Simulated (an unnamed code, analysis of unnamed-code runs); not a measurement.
# Migration in GeP2O7 (P-1): V_O hop (2.5 Å), charge 0, part 4 of 5

How high is the barrier when O changes place in GeP2O7 (P-1)? The case: V_O hop (2.5 Å), charge 0, in a cell of 40 host atoms with 1 O taken out.

unnamed code; plane-wave PAW DFT, PBEsol; nudged elastic band between two relaxed defect structures.

So far, barrier forward (eV): step 4 (nudged elastic band, charge 0) 2.97.

### Step 5. Single point at the start point, HSE06

A whole band with exact exchange would cost too much, so three single points on the path found stand in. The start is shown; top and end are run alike.

This step: plane-wave PAW DFT, HSE06; single point of a defect supercell on a structure of the PBEsol path.

Contents of q0.start.hse06/input.yaml:

```yaml
crystal:
  lattice:
    - [2.89999916, 6.53141013, -0.00181959]
    - [-6.46768047, 6.52599555, -0.00755786]
    - [-0.38725119, -0.32745987, 7.77378942]
  atoms:
    - { symbol: Ge, position: [-0.00368386, 0.5039605, 0.49825008] }
    - { symbol: Ge, position: [0.49657448, -0.00045589, 0.49913258] }
[... 3 atom lines left out ...]
    - { symbol: P, position: [0.54378826, 0.68500105, 0.30537014] }
[... 1 atom line left out ...]
    - { symbol: P, position: [0.92859627, 0.81742583, 0.68613336] }
    - { symbol: P, position: [0.20349905, 0.6877485, 0.24583411] }
[... 3 atom lines left out ...]
    - { symbol: O, position: [0.09860321, 0.8616876, 0.19520862] }
    - { symbol: O, position: [0.57959325, 0.3607169, 0.1914948] }
[... 4 atom lines left out ...]
    - { symbol: O, position: [0.27489766, 0.42366281, 0.55940153] }
[... 2 atom lines left out ...]
    - { symbol: O, position: [0.13472563, 0.8329629, 0.63098933] }
[... 2 atom lines left out ...]
    - { symbol: O, position: [0.9480739, 0.64627432, 0.67573956] }
    - { symbol: O, position: [0.03685183, 0.36138191, 0.32128451] }
[... 3 atom lines left out ...]
    - { symbol: O, position: [0.05824737, 0.64626511, 0.35789264] }
[... 7 atom lines left out ...]
    - { symbol: O, position: [0.24779991, 0.58314049, 0.0875039] }
    - { symbol: O, position: [0.74846663, 0.08292775, 0.08423698] }
basis:
  ecutwfc: 420
  xc_grid: 2
hamiltonian:
  xc: hse06
kpoints:
  mp_grid: { grid: [1, 1, 1] }
scf:
  occupations: { method: fixed }
  max_iter: 100
output:
  forces: true
  eigenvalues: true
checkpoint:
  write: "../q0.start.hse06.run"
  compress: false
  write_wavefunctions: false
  write_every: 100000
```

The run is started by

```sh
> dft run input.yaml --threads 4 --pin off --max-ram 7536MiB --backend cpu --events-out ev --progress --plain --runs-dir out
```

Numbers of over 12 decimals in the logs are rounded to 6 here.

The log of the run:

```text
[...]
exact exchange: scf.exx.singularity resolves to wigner_seitz, which cuts the screened interaction at the faces of the exchange supercell's Wigner-Seitz cell, so that each pair interacts once, at the shortest of its separations (the periodic images that this [...]
[...]
davidson cushion auto → on  (no smearing: the cushion is to keep the highest requested band from converging to the state above it; pin scf.eigensolver.cushion to override)
Crystal: 39 atoms, lattice volume = 475.514 Å³
Basis set: ecut = 420 eV, 9261 PW (Γ), exchange–correlation on 96×128×108 points (8 copies of the dense FFT grid, shifted against one another)
Bands: 168, of which v1, the nominal top of the filled ones, is band 129 counted from 1 (128 counted from 0)
Symmetry: 1 space group operations
[...]
k-points: 1
[...]
SCF iter   1: F=—  HF=-38553.904715 eV  |F-HF|=—  |Δ(HF+E_count)|=         —  Δρ=3.27e-3  dr2=5.37e-2  ethr=1.77e-3  ⟨swp⟩=9.0  Hψ=862  notcnv=0
[...]
Free energy (F): -38558.130244 eV
[...]
Internal energy: -38558.130244 eV  (E = F + TS)
E sigma→0 (E₀):  -38558.130244 eV
Fermi energy:    2.586378 eV
[...]
--- Forces (eV/Å), atoms counted from 1 ---
  atom   1  Ge     0.03493125     0.04166130     0.02444184
  atom   2  Ge     0.01039229    -0.00747003    -0.01666225
  [... 3 atoms left out ...]
  atom   6  P      0.04504482     0.41691933    -0.24037575
  [... 2 atoms left out ...]
  atom   9  P     -0.26436136    -0.31894920    -0.26360143
  [... 3 atoms left out ...]
  atom  13  O      0.43052454    -0.15596722    -0.08756892
  [... 5 atoms left out ...]
  atom  19  O      0.34020838    -0.08028267     0.42297646
  [... 2 atoms left out ...]
  atom  22  O      0.06146151    -0.11986410     0.51665874
  [... 2 atoms left out ...]
  atom  25  O     -0.33204715     0.33430935    -0.23057821
  atom  26  O      0.33843600    -0.28956695     0.24200002
  [... 3 atoms left out ...]
  atom  30  O      0.21951562     0.36189112    -0.18716991
  [... 7 atoms left out ...]
  atom  38  O     -0.19222312     0.34395208     0.43244144
  [... 1 atom left out ...]
  max |Σ_I F_I| component: 1.87e-4 eV/Å
--- Band table (eV) ---
[...]
```

It took 25 s on 4 threads of Arm Neoverse V2, shared host; peak memory 0.98 GiB.

This step gave:

| Item | Value |
| --- | --- |
| free energy | -38558.1302 eV |

### Step 6. Barrier from single points, HSE06

Analysis of the runs above: barrier from HSE06 single points on the PBEsol path.

It gives:

```
barrier forward  : 3.560 eV
barrier backward : 3.732 eV
end less start   : -0.1719 eV
```

This gives 3.560 eV against the band's 2.970 eV.

### Step 7. Single point at the top of the path, PBEsol

A single point at the top of the band gives the levels near the gap and the populations there.

This step: plane-wave PAW DFT, PBEsol; single point of a defect supercell on a structure of the PBEsol path.

Contents of q0.top.probe/input.yaml:

```yaml
crystal:
  lattice:
    - [2.89999916, 6.53141013, -0.00181959]
    - [-6.46768047, 6.52599555, -0.00755786]
    - [-0.38725119, -0.32745987, 7.77378942]
  atoms:
    - { symbol: Ge, position: [0.0192655, 0.49804557, 0.50057456] }
    - { symbol: Ge, position: [0.50308317, -0.00458317, 0.49858908] }
[... 3 atom lines left out ...]
    - { symbol: P, position: [0.54602465, 0.68187072, 0.32298975] }
[... 2 atom lines left out ...]
    - { symbol: P, position: [0.12105292, 0.68407305, 0.20463554] }
[... 3 atom lines left out ...]
    - { symbol: O, position: [0.03779858, 0.86061315, 0.18076199] }
    - { symbol: O, position: [0.55783022, 0.37148693, 0.1977141] }
[... 4 atom lines left out ...]
    - { symbol: O, position: [0.28866181, 0.39680635, 0.56150008] }
[... 2 atom lines left out ...]
    - { symbol: O, position: [0.13942476, 0.84593524, 0.63206572] }
[... 2 atom lines left out ...]
    - { symbol: O, position: [0.98232025, 0.64460217, 0.67466785] }
    - { symbol: O, position: [0.05494105, 0.35756652, 0.31365273] }
[... 3 atom lines left out ...]
    - { symbol: O, position: [0.21193147, 0.62691931, 0.381634] }
[... 4 atom lines left out ...]
    - { symbol: O, position: [0.55883693, 0.64819293, 0.12377007] }
[... 2 atom lines left out ...]
    - { symbol: O, position: [0.20981187, 0.59052006, 0.05057937] }
    - { symbol: O, position: [0.74082011, 0.10623283, 0.07351868] }
basis:
  ecutwfc: 420
  xc_grid: 2
hamiltonian:
  xc: pbesol
kpoints:
  mp_grid: { grid: [1, 1, 1] }
scf:
  occupations: { method: fixed }
  max_iter: 100
output:
  forces: true
  eigenvalues: true
  eigenstates: { localisation: true }
  populations: true
  write_density: true
  write_potential: true
  volumetric_format: npy
  elf: true
checkpoint:
  write: "../q0.top.probe.run"
  compress: false
  write_wavefunctions: false
  write_every: 100000
```

The log of the run:

```text
[...]
Crystal: 39 atoms, lattice volume = 475.514 Å³
Basis set: ecut = 420 eV, 9261 PW (Γ), exchange–correlation on 96×128×108 points (8 copies of the dense FFT grid, shifted against one another)
Bands: 168, of which v1, the nominal top of the filled ones, is band 129 counted from 1 (128 counted from 0)
Symmetry: 1 space group operations
[...]
k-points: 1
[...]
SCF iter   1: F=—  HF=-38084.275443 eV  |F-HF|=—  |Δ(HF+E_count)|=         —  Δρ=1.49e-2  dr2=1.13e0  ethr=1.77e-3  ⟨swp⟩=5.0  Hψ=665  notcnv=0  defer=36
[...]
SCF iter  11: F=-38083.960264 eV  HF=-38083.960264 eV  |F-HF|=9.58e-9  |Δ(HF+E_count)|=   1.10e-7  Δρ=2.67e-6  dr2=3.36e-8  ethr=3.88e-11  ⟨swp⟩=27.0  Hψ=1771  notcnv=0
SCF 1 converged in 11 iterations: F = -38083.960264 eV  dr2 = 3.36e-8
[...]
SCF converged after 11 iterations
Free energy (F): -38083.960264 eV
[...]
atom  22  O     -0.00333893     0.00022632    -0.00140677
  [... 2 atoms left out ...]
  atom  25  O      0.00397922    -0.00219170    -0.00423471
  [... 4 atoms left out ...]
  atom  30  O     -0.00094565    -0.00138569     0.00963410
  [... 4 atoms left out ...]
  atom  35  O      0.00090761    -0.00376351    -0.00230235
[...]
atom  38  O      0.00459624    -0.00120422     0.00069595
  [... 1 atom left out ...]
  max |Σ_I F_I| component: 6.46e-5 eV/Å
--- Band table (eV) ---
[...]
--- Löwdin populations: 39 sites ---
  site symbol       q [e]
     0     Ge     12.5982
     1     Ge     12.4487
[...]
5      P      3.4221
[...]
8      P      3.0732
[...]
12      O      6.6689
[...]
18      O      6.7183
[...]
21      O      6.7022
  [... 2 atoms left out ...]
    24      O      6.7089
  [... 4 atoms left out ...]
    29      O      6.6402
  [... 4 atoms left out ...]
    34      O      6.7043
  [... 2 atoms left out ...]
    37      O      6.6754
  [... 1 atom left out ...]
  spilling = 0.013425 (of n_electrons = 258.000000)
[key lines of the parts left out:]
Fermi energy:    5.171252 eV
```

Wall time 3.2 s (4 threads); peak memory 0.57 GiB.

Read from the output:

```
free energy : -38083.9603 eV
```

From eigenstates.tsv, first k-point; energies on the run's zero. The participation number counts the atoms that a state is spread over, of 39; bands count from 0.

| spin | band | energy (eV) | occupation | participation | largest share on | share |
| --- | --- | --- | --- | --- | --- | --- |
| both | 123 | 3.208 | 2.00 | 15.8 | O30 | 0.13 |
| both | 124 | 3.256 | 2.00 | 14.7 | O33 | 0.14 |
| both | 125 | 3.340 | 2.00 | 11.4 | O17 | 0.15 |
| both | 126 | 3.371 | 2.00 | 17.4 | O15 | 0.12 |
| both | 127 | 3.663 | 2.00 | 12.0 | O18 | 0.15 |
| both | 128 | 5.171 | 2.00 | 7.5 | P6 | 0.28 |
| both | 129 | 6.610 | 0.00 | 6.0 | P9 | 0.35 |
| both | 130 | 7.998 | 0.00 | 13.3 | Ge1 | 0.20 |
| both | 131 | 8.261 | 0.00 | 16.6 | Ge2 | 0.16 |
| both | 132 | 9.030 | 0.00 | 13.5 | Ge3 | 0.21 |
| both | 133 | 9.760 | 0.00 | 17.3 | Ge2 | 0.14 |

Under PBEsol at the zone centre alone, the highest filled state is spread over 8 of 39 atoms, and the lowest empty one, 1.44 eV above it, is spread over 6 of 39 atoms.

Valence electrons by atom (Löwdin), nearest atoms first, with the excess over far atoms of the same element, which can also hold differences between inequivalent host sites (the log counts sites from 0):

| atom | distance from the centre (Å) | electrons | excess |
| --- | --- | --- | --- |
| O30 | 0.34 | 6.640 | -0.081 |
| P9 | 1.22 | 3.073 | 0.270 |
| O13 | 2.20 | 6.669 | -0.052 |
| O38 | 2.42 | 6.675 | -0.046 |
| Ge1 | 2.56 | 12.598 | 0.140 |
| P6 | 2.62 | 3.422 | 0.619 |
| O19 | 2.74 | 6.718 | -0.003 |
| O22 | 2.75 | 6.702 | -0.019 |

Electrostatic potential energy in the ab plane at fractional z = 0.352, through the centre, with atoms of P and O within 0.45 Å of it. With pseudopotentials it is smooth inside the atoms' cores, unlike the true potential.

Ten even steps from '_' (-46 eV) to '@' (12 eV), each cell a mean:
```
@@@@@@@@@@@@@@@@%%%%%%%%@@@@@@@@@@@@@@@@
@@@@@@@@@@@@@@@@%%++++%%@@@@@@@@@@@@@@@@
@@@@@@@@@@@@@@@@##::..--%%@@@@@@@@@@@@@@
@@@@@@@@@@@@@@@@%%--__::**@@@@@@@@@@@@@@
@@@@@@@@@@@@@@@@%%##--==##@@@@@@@@@@@@@@
@@@@@@@@@@@@@@@@##++--==##%%@@@@@@@@@@@@
@@%%%%##%%@@@@@@##::____--##@@@@@@@@@@@@
@@%%**----##@@@@%%--______++%%@@@@@@@@@@
@@%%**..__--%%@@@@##::__..==++**@@@@@@@@
@@@@%%==::--##@@@@@@##++++**====##@@@@@@
%%%%@@%%####@@@@@@@@@@%%%%%%##++##@@@@%%
%%%%@@@@@@@@@@@@@@@@@@@@@@@@@@@@@@@@@@%%
%%%%%%@@@@@@@@@@@@@@@@@@@@@@@@@@@@@@@@%%
****%%@@@@@@@@@@@@@@@@@@@@@@@@@@@@@@@@%%
::::++@@@@@@@@@@@@@@@@@@@@@@@@@@@@@@@@##
--..--%%@@@@@@@@@@@@@@@@@@@@@@@@@@@@@@%%
**--==%%@@@@@@@@@@@@@@@@%%%%@@@@@@@@@@%%
==--++%%@@@@@@@@@@@@@@%%%%##%%%%####%%**
____..++%%@@@@@@@@%%######**##++::::==++
..____::##@@@@@@%%==::--******++..__..==
++..__::**%%@@@@%%==____==######++::::++
%%**++**##%%@@@@@@##--::==%%%%%%%%%%##%%
@@%%%%%%%%@@@@@@%%%%%%##%%@@@@@@@@@@@@@@
@@@@@@@@@@@@@@@@%%%%%%%%@@@@@@@@@@@@@@@@
```
Columns run along a (7.1 Å; values clipped at the 3rd and 97th percentile), rows up along b (9.2 Å). Atoms in or near the plane, at fractional coordinates: P at (0.08, 0.19), P at (0.55, 0.68), O at (0.86, 0.18), O at (0.05, 0.36), O at (0.51, 0.86), O at (0.21, 0.63), O at (0.53, 0.14).

Valence density in the ab plane at fractional z = 0.352, through the centre, with atoms of P and O within 0.45 Å of it. It is the smooth field of the valence electrons, not physical close to the nuclei.

Ten steps, logarithmic in the rise over the least value, from '_' (0.0 e/Å³) to '@' (6.6 e/Å³), each cell a mean:
```
________......::--====--::..____________
____________..--++####++--..____________
____________..--**%%@@%%++::____________
......________::++%%@@%%**--..__________
........____..::==**####**--..__________
..::----::....::==++****++--..__________
::--++++++--::--==++========--..______..
::==**%%%%**----==++==--==++++==::......
::--**%%@@%%++----==++==++**##**==::....
::--++##@@%%**--::--====++**####**==::::
::::--==****==::....::::--==**##**==::::
::::::::::--::..______....::--====--::::
==--::......________________....::::::--
****==::..__________....__________..--++
%%%%##==..__________........______..--**
%%@@%%++::__________..::::....__....--++
**####++--..______....::::::::::--::--==
++****==--..__..::------------++****++==
========--....::==++**++======**%%@@##**
++--==++==::..::++##@@%%**====**@@@@@@##
++==++**++==::::==##@@@@##++==++##@@%%##
====++++++==--::--++%%%%##++--::==++**++
::::--======--::::--++**++--::....::::::
____..::::--::::::--------::..__________
```
Columns run along a (7.1 Å), rows up along b (9.2 Å). Atoms in or near the plane, at fractional coordinates: P at (0.08, 0.19), P at (0.55, 0.68), O at (0.86, 0.18), O at (0.05, 0.36), O at (0.51, 0.86), O at (0.21, 0.63), O at (0.53, 0.14).

ELF in the ab plane at fractional z = 0.352, through the centre, with atoms of P and O within 0.45 Å of it. It is the smooth field of the valence electrons, not physical close to the nuclei.

Ten even steps from '_' (0.01) to '@' (0.95), each cell a mean:
```
________..____..--==--..________________
______________--##%%##**--______________
....________..++%%##**%%##::____________
__..__________--**##++##%%++____________
____________..::==##%%%%##++..__________
..::::::::__..++****####**--____________
::==**##**--::**@@##::::----::..______..
--++########--==@@@@--__::****++--....::
::==****++##**--**@@%%::==%%%%%%**--..::
----++####%%##----##@@**++##%%%%%%++::::
::::--++%%%%##==..::++==--++##%%%%++::::
........--++++::______....::++##**--....
----..______________________..--::__..::
####++::____________::::..__________--**
####%%**..________..----::..________==%%
##**%%%%==__________..::::..________--##
##%%%%##==____________........--==::..==
++####**--____..======--::::--##%%##++--
::..::--::____::##%%%%##++--==%%########
==__..====::__::##%%######==--##**==**%%
++::==####++....++%%++++##**::++######%%
==::++####**--__::##%%##%%**::..++%%%%##
....--++**++--..__::**####++::__..--++==
____..::==--::____....::--::____________
```
Columns run along a (7.1 Å), rows up along b (9.2 Å). Atoms in or near the plane, at fractional coordinates: P at (0.08, 0.19), P at (0.55, 0.68), O at (0.86, 0.18), O at (0.05, 0.36), O at (0.51, 0.86), O at (0.21, 0.63), O at (0.53, 0.14).

The distance between the highest filled and the lowest empty level goes from 4.17 eV at the start to 1.44 eV at the top.

(Part 4 of 5 ends here.)

[Logs are printed without paths, hosts, clocks, repeated set-up lines and the standing remarks that a program may print on its own settings, such as how far it seeks lower states.]

[Hosts, paths, dates, database ids (printed as entryN), source tags and the programs' standing remarks are cut or masked in the printed files.]
